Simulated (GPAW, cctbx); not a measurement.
# How far are the atoms of Ni from free atoms?

Question: what cutoff and k-mesh do the bonding changes in the structure factors of Ni need?

**The experiment.** Quantitative convergent-beam electron diffraction near zone axes, 10 to 20 patterns a value, Debye–Waller factors refined with them and taken out, at 100 K (X. Sang, A. Kulovits, G. Wang and J. Wiezorek, arXiv:1210.6381 (2012)). Static X-ray structure factors in e per atom, the cell's value over the absolute value of its phase sum: 111 20.46 ± 0.02, 200 19.13 ± 0.02.

The cell is fixed at the measured lattice constants. All numbers below are calculated, apart from the measured values cited.

Structure: Fm-3m (no. 225), a = 3.5110 Å, b = 3.5110 Å, c = 3.5110 Å, α = 90.00°, β = 90.00°, γ = 90.00°.

| atom | mult. | x | y | z |
| --- | --- | --- | --- | --- |
| Ni1 | 4 | 0 | 0 | 0 |

**1. The all-electron density**

X-rays see the whole electron density, so the PAW density is rebuilt with its core regions. Subtracting spherical free atoms from the same code cancels the cores and leaves the deformation density Δρ, the part due to bonding.

Settings: PBE, 900 eV, 24×24×24 k-points, Fermi–Dirac width 0.05 eV, spin-polarised; primitive cell of 1 atom.

```console
$ OMP_NUM_THREADS=1 mpirun -n 4 gpaw python run.py > gpaw.log
```

```text
|iter:   1|       0s |   -7.086143 | +0.36 |       |  +1.5013|
|iter:   2|       4s |   -7.102032 | -2.17 | -1.26 |  +1.4677|
|iter:   3|       8s |   -7.285659 | -2.15 | -1.28 |  +0.9408|
...
|iter:   8|      29s |   -7.286455c| -6.72 | -3.56 |  +0.6542|
|iter:   9|      33s |   -7.286451c| -6.80 | -3.91 |  +0.6554|
|iter:  10|      36s |   -7.286450c| -7.50c| -4.77c|  +0.6554|
```

```text
grid (36, 36, 36)  electrons 28.000  moved by bonding 0.115 e
deformation density beyond 0.5 A of the nuclei: max 0.198, min -0.066 e/A^3
atom        x       y       z   Voronoi charge  moment
Ni1    0.0000  0.0000  0.0000      0.000       0.69
mean inner potential of superposed free atoms 27.810 V
total magnetic moment 0.655 muB
```

Deformation density in a plane through the shortest contact of the Ni atom at the origin, in 0.01 e/Å³ (clipped at ±99); x from -1.6 to 4.1 Å, y from 2.4 down to -2.4 Å:

```text
  .   .   0  -3   1  -1   1   .   .   1  -1   1  -3   0   .   .
  .   .   .  -2   1  -1   1   .   .   1  -1   1  -2   .   .   .
  0   2   0  -2   1   0  -2   2   2  -2   0   1  -2   0   2   0
  0  -2   0   1   1   1   1  -1  -1   1   1   1   1   0  -2   0
  1   1   1  -2  -3  -2   0   1   1   0  -2  -3  -2   1   1   1
 -1   1  -2   1   .   1  -2   0   0  -2   1   .   1  -2   1  -1
 -2   1  -2  -1   .   .   0   0   0   0   .   .  -1  -2   1  -2
 -1   1  -2   1   .   1  -2   0   0  -2   1   .   1  -2   1  -1
  1   1   1  -2  -3  -2   0   1   1   0  -2  -3  -2   1   1   1
  0  -2   0   1   1   1   1  -1  -1   1   1   1   1   0  -2   0
  0   2   0  -2   1   0  -2   2   2  -2   0   1  -2   0   2   0
  .   .   .  -2   1  -1   1   .   .   1  -1   1  -2   .   .   .
  .   .   0  -3   1  -1   1   .   .   1  -1   1  -3   0   .   .
```

Atoms in or within 0.15 Å of the plane: Ni (3.7, 2.1), Ni (3.7, -2.1), Ni (2.5, 0.0), Ni (1.2, 2.1), Ni (1.2, -2.1), Ni (0.0, 0.0), Ni (-1.2, 2.1), Ni (-1.2, -2.1) Å. Dots mark points within about 0.45 Å of a nucleus; large values next to them are atomic features.

Along the shortest contact from the Ni atom at the map's origin, Ni–Ni at 2.48 Å, Δρ is +0.01 e/Å³ at the midpoint: little piles up between the atoms, as is usual in a metallic crystal, which this run finds. Point values carry grid noise of about 0.01 e/Å³. The cell's moment is 0.66 μB; the largest inside an atomic sphere is 0.69 μB. The run needed 10 iterations, 49 s on 4 cores of Arm Neoverse V1 (shared host), peak memory 0.8 GiB.

**2. From the density to structure factors**

The Fourier components of Δρ, added to those of the free atoms, give the static X-ray structure factors; the Mott–Bethe relation turns them into the Fourier components V of the potential that fast electrons feel.

```text
static structure factors of the conventional cell: F in electrons, V (Mott-Bethe) in volts
   h  k  l      d  |F| table  |F| free   |F| DFT   change   |V| free  |V| DFT  change %
   1  1  1  2.0271    82.057    81.574    81.653    0.079    13.240   13.206     -0.3
   0  2  0  1.7555    76.835    76.355    76.367    0.013    11.633   11.629     -0.0
   0  2  2  1.2413    61.957    61.783    61.836    0.054     8.195    8.186     -0.1
   1  3  1  1.0586    54.511    54.461    54.501    0.041     6.829    6.824     -0.1
   2  2  2  1.0135    52.478    52.453    52.425   -0.029     6.478    6.481      0.0
```

The largest X-ray change is +0.08 e on 111, 0.1 % of |F|. For electrons V goes as (Z − F)/g², so a change of F counts against Z − F, which is small at low angle and wherever the atoms' terms cancel: |V| of 111 moves by -0.3 % (13.24 to 13.21 V) against +0.1 % in |F|. The tabulated Hartree–Fock atoms differ from the free DFT atoms by up to 0.48 e, so the choice of reference atom matters too.

Against the measurement (e per atom, the cell's value over the absolute value of its phase sum):

| hkl | measured | s.u. | free atoms | PBE | error |
| --- | --- | --- | --- | --- | --- |
| 111 | 20.46 | 0.02 | 20.393 | 20.413 | -0.047 |
| 200 | 19.13 | 0.02 | 19.089 | 19.092 | -0.038 |

R = Σ|ΔF|/ΣF goes from 0.27 % for free atoms to 0.21 % with bonding; the worst miss is 111, -0.047 e, 2.3 s.u.

**3. How cheap can the run be?**

Cheaper settings are set against the first, tightest run to find what the result needs. Some rows differ from it in more than one setting, so each label gives them all, and single effects show between rows that share the rest.

```csv
run,ΔF 111 (e),ΔF 022 (e),ΔF 131 (e),moved (e),R vs measured (%),time
900 eV 24×24×24,+0.079,+0.054,+0.041,0.115,0.21,49 s
200 eV 19×19×19,+0.083,+0.009,+0.005,0.098,0.22,11 s
300 eV 19×19×19,+0.065,+0.074,+0.074,0.118,0.23,12 s
400 eV 19×19×19,+0.076,+0.057,+0.047,0.113,0.22,13 s
550 eV 19×19×19,+0.079,+0.054,+0.041,0.116,0.21,15 s
700 eV 3×3×3,-0.029,+0.061,+0.051,0.114,0.36,6.1 s
700 eV 5×5×5,+0.050,+0.055,+0.052,0.126,0.23,6.3 s
700 eV 8×8×8,+0.073,+0.054,+0.041,0.116,0.22,7.4 s
700 eV 13×13×13,+0.081,+0.054,+0.041,0.116,0.21,10 s
700 eV 19×19×19 width 0.2,+0.086,+0.061,+0.036,0.101,0.21,18 s
700 eV 19×19×19 width 0.5,+0.077,+0.073,+0.035,0.086,0.23,18 s
```

Within 0.01 e of the base on all three: 700 eV 8×8×8, 700 eV 13×13×13, 400 eV 19×19×19, 550 eV 19×19×19 and 700 eV 19×19×19 width 0.2; the cheapest takes 0.15 of the base's time. The largest error, 0.108 e, comes with 700 eV 3×3×3. The moved charge is off by up to 25 % among these runs. Times are from shared hosts.

**4. Answer**

Bonding moves 0.12 e in the primitive cell of Ni and changes the structure factors of the conventional cell in the table above by at most 0.08 e (111, 0.1 %). That takes R against the measured values from 0.27 to 0.21 %. The shortest bond, Ni–Ni, has Δρ = +0.01 e/Å³ at its midpoint, with no localised bond charge. Within 0.01 e of the base on all three: 700 eV 8×8×8, 700 eV 13×13×13, 400 eV 19×19×19, 550 eV 19×19×19 and 700 eV 19×19×19 width 0.2; the cheapest takes 0.15 of the base's time. The largest error, 0.108 e, comes with 700 eV 3×3×3. The moved charge is off by up to 25 % among these runs. Limits: static density, frozen cores, no spin–orbit coupling.

[Outputs are excerpts: Python notices, other lines and further rows are left out; steps that failed or that the build refused (PBEsol, TPSS) are not shown.]

[Logs are printed without paths, hosts, clocks, repeated set-up lines and the standing remarks that a program may print on its own settings, such as how far it seeks lower states.]
